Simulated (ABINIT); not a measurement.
# A GW run on LiTaO3 (R3c) in ABINIT, with inputs changed, part 2 of 2

A base run on LiTaO3 (R3c), then changed inputs.

ABINIT 10.8.3; LDA and many-body steps on it, plane waves. Known limits of the many-body steps: not at the basis limit; no spin-orbit coupling; coarse k mesh.

So far. Step 2 (Screening, 2×2×2 mesh, 69 bands, screening to 87.1 eV): Local fields lower ε∞ by 6 %. On a Γ-centred mesh this coarse the value itself is usually too large, while a short band sum pulls it down. Step 3 (Base): The gap on the mesh goes from 3.82 eV to 6.14 eV, a correction of +2.32 eV.

### 6. No symmetry in the self-energy

Level of this step: G0W0 on LDA, plane waves, norm-conserving pseudopotentials (ABINIT).

Contents of run.abi:

```
acell 3*1.0 Angstrom
rprim 
  2.576999999999 1.487831643701 4.594333333300
  -2.576999999999 1.487831643701 4.594333333300
  -0.000000000000 -2.975663287402 4.594333333300
ntypat 3
znucl 3 73 8
natom 10
typat 1 1 2 2 3 3 3 3 3 3
xred 
  0.280800000000 0.280800000000 0.280800000000
  0.780800000000 0.780800000000 0.780800000000
  0.000900000000 0.000900000000 0.000900000000
  0.500900000000 0.500900000000 0.500900000000
  0.119270000000 0.363700000000 0.726430000000
  0.726430000000 0.119270000000 0.363700000000
  0.363700000000 0.726430000000 0.119270000000
  0.226430000000 0.863700000000 0.619270000000
  0.863700000000 0.619270000000 0.226430000000
  0.619270000000 0.226430000000 0.863700000000
pp_dirpath "pseudos"
pseudos "Li.upf, Ta.upf, O.upf"
ecut 36
ngkpt 2 2 2
nshiftk 1
shiftk 0 0 0
kptopt 1
chksymbreak 0
istwfk *1
occopt 1
irdwfk 1
optdriver 4
nband 69
gwcalctyp 0
ecutsigx 36
symsigma 0
nkptgw 1
kptgw 
  0.0000000000 0.0000000000 0.0000000000
bdgw 
  33 36
ecuteps 3.2
irdscr 1
ppmodel 1
indata_prefix "in"
outdata_prefix "out"
tmpdata_prefix "tmp"
```

The run is started by

```
$ OMP_NUM_THREADS=1 mpirun -n 4 abinit run.abi > log
```

The log of the run:

```text
.Version 10.8.3 of ABINIT. v10.8.2 released Aug 2026.

 Symmetries : space group R3 c (#161); Bravais hR (rhombohedral)
[... echo of the input left out ...]
== DATASET  1 ==================================================================
-   mpi_nproc: 4, omp_nthreads: 1 (-1 if OMP is not activated)

--- !DatasetInfo
iteration_state: {dtset: 1, }
dimensions: {natom: 10, nkpt: 4, mband: 69, nsppol: 1, nspinor: 1, nspden: 1, mpw: 7372, }
cutoff_energies: {ecut:  36.0, pawecutdg:  -1.0, }
[...]
34   3.889 -19.702 -24.396   5.065   0.780  -0.282 -19.412   0.289   4.178
       35   7.706 -15.956  -9.774  -3.049   0.834  -0.199 -13.343   2.612  10.318
       36   7.706 -15.956  -9.774  -3.050   0.834  -0.199 -13.344   2.611  10.317

== END DATASET(S) ==============================================================
================================================================================

 -outvars: echo values of variables after computation  --------
           etotal      0.0000000000E+00
            nband          69
             nkpt           4
          spgroup         161
 [... the other variables as echoed above ...]

 Calculation completed.
```

Wall time 5.5 s (4 MPI ranks of Arm Neoverse V1, shared host); peak memory 0.83 GiB.

This step gave:

```
G0W0 gap on the points computed              : 6.139 eV
starting gap on the mesh                     : 3.817 eV
k of the valence top                         : 0, 0, 0
k of the conduction bottom                   : 0, 0, 0
least direct G0W0 gap on the computed points : 6.139 eV
```

Against G0W0 in ABINIT (2×2×2 mesh, 69 bands, screening to 87.1 eV, Godby-Needs plasmon pole), the gap moves by −0.001 eV.

### 7. Smaller part of the screening matrix

run.abi: that of step 6 with these lines changed.

```diff
@@ -35,3 +35,3 @@
 ecutsigx 36
-symsigma 0
+symsigma 1
 nkptgw 1
@@ -41,3 +41,3 @@
   33 36
-ecuteps 3.2
+ecuteps 1.6
 irdscr 1
```

The log of the run:

```text
.Version 10.8.3 of ABINIT. v10.8.2 released Aug 2026.

 Symmetries : space group R3 c (#161); Bravais hR (rhombohedral)
[... echo of the input left out ...]
== DATASET  1 ==================================================================
-   mpi_nproc: 4, omp_nthreads: 1 (-1 if OMP is not activated)

--- !DatasetInfo
iteration_state: {dtset: 1, }
dimensions: {natom: 10, nkpt: 4, mband: 69, nsppol: 1, nspinor: 1, nspden: 1, mpw: 7372, }
cutoff_energies: {ecut:  36.0, pawecutdg:  -1.0, }
electrons: {nelect:   6.80000000E+01, charge:   0.00000000E+00, occopt:   1.00000000E+00, tsmear:   1.00000000E-02, }

 SIGMA: Calculation of the GW corrections

 Based on a program developped by R.W. Godby, V. Olevano, G. Onida, and L. Reining.
 Incorporated in ABINIT by V. Olevano, G.-M. Rignanese, and M. Torrent.
.Using double precision arithmetic ; gwpc =  8

[... cell and pseudopotentials left out ...]
--------------------------------------------------------------------------------

 ==== K-mesh for the wavefunctions ====
 Number of points in the irreducible wedge :     4
[... list of points left out ...]
 Together with  6 symmetry operations and time-reversal symmetry
 yields     8 points in the full Brillouin Zone.

 ==== Q-mesh for screening function ====
 Number of points in the irreducible wedge :     4
[... list of points left out ...]
 Together with  6 symmetry operations and time-reversal symmetry
 yields     8 points in the full Brillouin Zone.

 vcoul_init : cutoff-mode = AUXILIARY_FUNCTION
 q-points for optical limit:   1
     1)      0.000010    0.000020    0.000030
 setmesh: FFT mesh size selected  =    60x   60x   60
          total number of points  =       216000

 Number of electrons calculated from density =   68.0000; Expected =   68.0000
[...]
number of k-points in IBZ                           4
 number of q-points in IBZ                           4
 number of symmetry operations                       6
 number of k-points in BZ                            8
 number of q-points in BZ                            8
 number of frequencies for dSigma/dE                 9
 frequency step for dSigma/dE [eV]                0.25
 number of omega for Sigma on real axis              0
 max omega for Sigma on real axis  [eV]           0.00
 zcut for avoiding poles [eV]                     0.10

 EPSILON^-1 parameters (SCR file):
 dimension of the eps^-1 matrix on file            193
 dimension of the eps^-1 matrix used                65
 number of plane-waves for wavefunctions          7325
 number of bands                                    69
 number of q-points in IBZ                           4
 number of frequencies                               2
 number of real frequencies                          1
 number of imag frequencies                          1

 matrix elements of self-energy operator (all in [eV])

 Perturbative Calculation

--- !SelfEnergy_ee
iteration_state: {dtset: 1, }
kpoint     : [   0.000,    0.000,    0.000, ]
spin       : 1
KS_gap     :    3.817
QP_gap     :    6.574
Delta_QP_KS:    2.757
data: !SigmaeeData |
     Band     E0 <VxcDFT>   SigX SigC(E0)      Z dSigC/dE  Sig(E)    E-E0       E
       33   3.889 -19.702 -24.396   4.427   0.807  -0.239 -19.918  -0.216   3.673
       34   3.889 -19.702 -24.396   4.427   0.807  -0.239 -19.918  -0.216   3.673
       35   7.706 -15.956  -9.774  -3.153   0.839  -0.192 -13.414   2.541  10.247
       36   7.706 -15.956  -9.774  -3.153   0.839  -0.192 -13.414   2.541  10.247

== END DATASET(S) ==============================================================
================================================================================

 -outvars: echo values of variables after computation  --------
           etotal      0.0000000000E+00
            nband          69
             nkpt           4
          spgroup         161
 [... the other variables as echoed above ...]

 Calculation completed.
```

Wall time 3.8 s (4 MPI ranks); peak memory 0.83 GiB.

Numbers from this step:

```yaml
g0w0_gap_on_the_points_computed: 6.574 eV
starting_gap_on_the_mesh: 3.817 eV
k_of_the_valence_top: 0, 0, 0
k_of_the_conduction_bottom: 0, 0, 0
z_at_the_valence_top: 0.807
z_at_the_conduction_bottom: 0.839
least_direct_g0w0_gap_on_the_computed_points: 6.574 eV
```

### 8. Point off the mesh

run.abi: that of step 7 with these lines changed.

```diff
@@ -38,6 +38,6 @@
 kptgw 
-  0.0000000000 0.0000000000 0.0000000000
+  0.137 0.291 0
 bdgw 
-  33 36
-ecuteps 1.6
+  34 35
+ecuteps 3.2
 irdscr 1
```

The log of the run:

```text
.Version 10.8.3 of ABINIT. v10.8.2 released Aug 2026.

 Symmetries : space group R3 c (#161); Bravais hR (rhombohedral)
================================================================================
 Values of the parameters that define the memory need of the present run
     intxc =       0    ionmov =       0      iscf =       7    lmnmax =       8
     lnmax =       8     mgfft =      60  mpssoang =       4    mqgrid =    3001
     natom =      10  nloc_mem =       1    nspden =       1   nspinor =       1
    nsppol =       1      nsym =       6    n1xccc =    2501    ntypat =       3
    occopt =       1   xclevel =       1
-    mband =          69        mffmem =           1         mkmem =           1
       mpw =        7372          nfft =      216000          nkpt =           4
================================================================================
  Rough estimation (10% accuracy) of disk space for files :
================================================================================

--------------------------------------------------------------------------------
------------- Echo of variables that govern the present computation ------------
--------------------------------------------------------------------------------
 -outvars: echo values of preprocessed input variables --------
            acell      1.8897261259E+00  1.8897261259E+00  1.8897261259E+00 Bohr

             bdgw          34      35
      chksymbreak           0
             ecut      3.60000000E+01 Hartree
          ecuteps      3.20000000E+00 Hartree
         ecutsigx      3.60000000E+01 Hartree
          ecutwfn      3.60000000E+01 Hartree
-          fftalg         312
           irdscr           1
           irdwfk           1

              ixc       -1012
[...]
--- l  ekb(1:nproj) -->
[...]
pspatm: atomic psp has been read  and splines computed

- Ta Generated using ONCVPSP code by D. R. Hamann
- 73.00000  13.00000  180309                  znucl, zion, pspdat
12 -1012 3 -1 1432                            pspcod,pspxc,lmax,lloc,mmax
     nproj     2     2     2     2
  pspatm : epsatm=   21.65286212
         --- l  ekb(1:nproj) -->
[...]
pspatm: atomic psp has been read  and splines computed

- O Generated using ONCVPSP code by D. R. Hamann
-  8.00000   6.00000  201201                  znucl, zion, pspdat
12 -1012 2 -1 926                             pspcod,pspxc,lmax,lloc,mmax
     nproj     2     2     1     0
  pspatm : epsatm=    6.27558587
         --- l  ekb(1:nproj) -->
             0    6.026028    0.816167
             1   -4.798959   -1.172522
             2   -1.033686
 pspatm: atomic psp has been read  and splines computed

   5.86075303E+03                                ecore*ucvol(ha*bohr**3)
--------------------------------------------------------------------------------

 ==== K-mesh for the wavefunctions ====
 Number of points in the irreducible wedge :     4
 Reduced coordinates and weights :

     1)     0.00000000E+00  0.00000000E+00  0.00000000E+00       0.12500
     2)     5.00000000E-01  0.00000000E+00  0.00000000E+00       0.37500
     3)     5.00000000E-01  5.00000000E-01  0.00000000E+00       0.37500
     4)     5.00000000E-01  5.00000000E-01  5.00000000E-01       0.12500

 Together with  6 symmetry operations and time-reversal symmetry
 yields     8 points in the full Brillouin Zone.

--- !ERROR
message: |
    k-point [ 1.3700E-01,  2.9100E-01,  0.0000E+00]  not in the list of k points treated in the preparatory SCF run.
     Change kptgw, or shiftk of previous run.

--- !ERROR
message: |
    k-point [ 1.3700E-01,  2.9100E-01,  0.0000E+00]  not in the list of k points treated in the preparatory SCF run.
     Change kptgw, or shiftk of previous run.

--- from the log ---
k-point [ 1.3700E-01,  2.9100E-01,  0.0000E+00]  not in the list of k points treated in the preparatory SCF run.
     Change kptgw, or shiftk of previous run.
```

The job ended after 2.6 s (4 MPI ranks; peak memory 0.06 GiB).

The run stopped with an error after 2.6 s.

The program's words: k-point [ 1.3700E-01,  2.9100E-01,  0.0000E+00]  not in the list of k points treated in the preparatory SCF run. Change kptgw, or shiftk of previous run.

The fault put into this input: point off the mesh.

### 9. Unknown plasmon-pole model

run.abi: that of step 8 with these lines changed.

```diff
@@ -38,8 +38,8 @@
 kptgw 
-  0.137 0.291 0
+  0.0000000000 0.0000000000 0.0000000000
 bdgw 
-  34 35
+  33 36
 ecuteps 3.2
 irdscr 1
-ppmodel 1
+ppmodel 7
 indata_prefix "in"
```

The log of the run:

```text
.Version 10.8.3 of ABINIT. v10.8.2 released Aug 2026.

 Symmetries : space group R3 c (#161); Bravais hR (rhombohedral)
================================================================================
 Values of the parameters that define the memory need of the present run
     intxc =       0    ionmov =       0      iscf =       7    lmnmax =       8
     lnmax =       8     mgfft =      60  mpssoang =       4    mqgrid =    3001
     natom =      10  nloc_mem =       1    nspden =       1   nspinor =       1
    nsppol =       1      nsym =       6    n1xccc =    2501    ntypat =       3
    occopt =       1   xclevel =       1
-    mband =          69        mffmem =           1         mkmem =           1
       mpw =        7372          nfft =      216000          nkpt =           4
================================================================================
  Rough estimation (10% accuracy) of disk space for files :
================================================================================

--------------------------------------------------------------------------------
------------- Echo of variables that govern the present computation ------------
--------------------------------------------------------------------------------
 -outvars: echo values of preprocessed input variables --------
            acell      1.8897261259E+00  1.8897261259E+00  1.8897261259E+00 Bohr

             bdgw          33      36
      chksymbreak           0
             ecut      3.60000000E+01 Hartree
          ecuteps      3.20000000E+00 Hartree
         ecutsigx      3.60000000E+01 Hartree
          ecutwfn      3.60000000E+01 Hartree
-          fftalg         312
           irdscr           1
           irdwfk           1

              ixc       -1012
[...]
pspatm : epsatm=   21.65286212
         --- l  ekb(1:nproj) -->
[...]
pspatm: atomic psp has been read  and splines computed

- O Generated using ONCVPSP code by D. R. Hamann
-  8.00000   6.00000  201201                  znucl, zion, pspdat
12 -1012 2 -1 926                             pspcod,pspxc,lmax,lloc,mmax
     nproj     2     2     1     0
  pspatm : epsatm=    6.27558587
         --- l  ekb(1:nproj) -->
             0    6.026028    0.816167
             1   -4.798959   -1.172522
             2   -1.033686
 pspatm: atomic psp has been read  and splines computed

   5.86075303E+03                                ecore*ucvol(ha*bohr**3)
--------------------------------------------------------------------------------

 ==== K-mesh for the wavefunctions ====
 Number of points in the irreducible wedge :     4
 Reduced coordinates and weights :

     1)     0.00000000E+00  0.00000000E+00  0.00000000E+00       0.12500
     2)     5.00000000E-01  0.00000000E+00  0.00000000E+00       0.37500
     3)     5.00000000E-01  5.00000000E-01  0.00000000E+00       0.37500
[...]
Together with  6 symmetry operations and time-reversal symmetry
 yields     8 points in the full Brillouin Zone.

 ==== Q-mesh for screening function ====
 Number of points in the irreducible wedge :     4
 Reduced coordinates and weights :

[...]
3)     5.00000000E-01  5.00000000E-01  0.00000000E+00       0.37500
     4)     5.00000000E-01  5.00000000E-01  5.00000000E-01       0.12500

 Together with  6 symmetry operations and time-reversal symmetry
 yields     8 points in the full Brillouin Zone.

 vcoul_init : cutoff-mode = AUXILIARY_FUNCTION
 q-points for optical limit:   1
     1)      0.000010    0.000020    0.000030
 setmesh: FFT mesh size selected  =    60x   60x   60
          total number of points  =       216000

 Number of electrons calculated from density =   68.0000; Expected =   68.0000
 average of density, n =  0.095339
 r_s =    1.3579
 omega_plasma =   29.7845 [eV]

--- !BUG
message: |
    Wrong ppm%model: 7

--- !BUG
message: |
    Wrong ppm%model: 7

--- from the log ---
Wrong ppm%model: 7
```

Run time: 3.1 s. Hardware: 4 MPI ranks; peak memory 0.83 GiB.

The run stopped with an error after 3.1 s.

The program's words: Wrong ppm%model: 7

The fault put into this input: unknown plasmon-pole model.

### 10. The runs together

Times are wall times on 4 MPI ranks of Arm Neoverse V1, shared host, good to a factor of about two. A run's time includes the screening step that it read.

```tsv
run	mesh	bands	screening cutoff (eV)	DFT gap (eV)	gap on the mesh (eV)	direct (eV)	ε∞ used	time
base	2×2×2	69	87.1	3.817	6.140	6.140	5.23	25 s
scissors in G	2×2×2	69	87.1	3.817	6.200	6.200	5.23	25 s
fewer bands in the self-energy	2×2×2	54	87.1	3.817	6.220	6.220	5.23	25 s
no symmetry in the self-energy	2×2×2	69	87.1	3.817	6.139	6.139	5.23	26 s
smaller part of the screening matrix	2×2×2	69	43.5	3.817	6.574	6.574	5.23	24 s
```

### 11. Outcome

- base: 6.140 eV
- scissors in G: 6.200 eV
- fewer bands in the self-energy: 6.220 eV
- no symmetry in the self-energy: 6.139 eV
- smaller part of the screening matrix: 6.574 eV
- known limits: not at the basis limit; no spin-orbit coupling; coarse k mesh

What this shows: Scissors in G: +0.060 eV against base (keys changed: mbpt_sciss). Fewer bands in the self-energy: +0.080 eV against base (keys changed: nband). No symmetry in the self-energy: no change against base (keys changed: symsigma). Smaller part of the screening matrix: +0.434 eV against base (keys changed: ecuteps). Bands and cutoff are finite, so the gap is not at the basis limit. The miss can reach some tenths of an eV and take either sign; the mesh is an error of its own. In the G0W0 runs levels were corrected at 1 k point alone, so a gap called «on the mesh» is the least over those, and an edge elsewhere would be missed. The 2×2×2 mesh is coarse for this cell, which bears on the long-range parts of exchange and screening. The many-body steps are scalar-relativistic: spin-orbit coupling is not in them.

[Paths, hosts, dates, memory and timing lines, banners, echoed tables and standing remarks are left out of the program output.]

[Logs are printed without paths, hosts, clocks, repeated set-up lines and the standing remarks that a program may print on its own settings, such as how far it seeks lower states.]

[Runs of the session that timed out or met a known fault of the program may be left out.]

[Hosts, paths, dates, database ids (printed as entryN), source tags and the programs' standing remarks are cut or masked in the printed files.]

[G0W0 gaps are taken among the corrected bands and points alone; a level outside them can change the order at an edge.]

[Where the unnamed code stands beside ABINIT at settings called matched, ABINIT's density can come from a denser mesh and the files from another edition; pairs whose starting gaps differed by over 0.03 eV were left out, so agreement reads better than it is.]
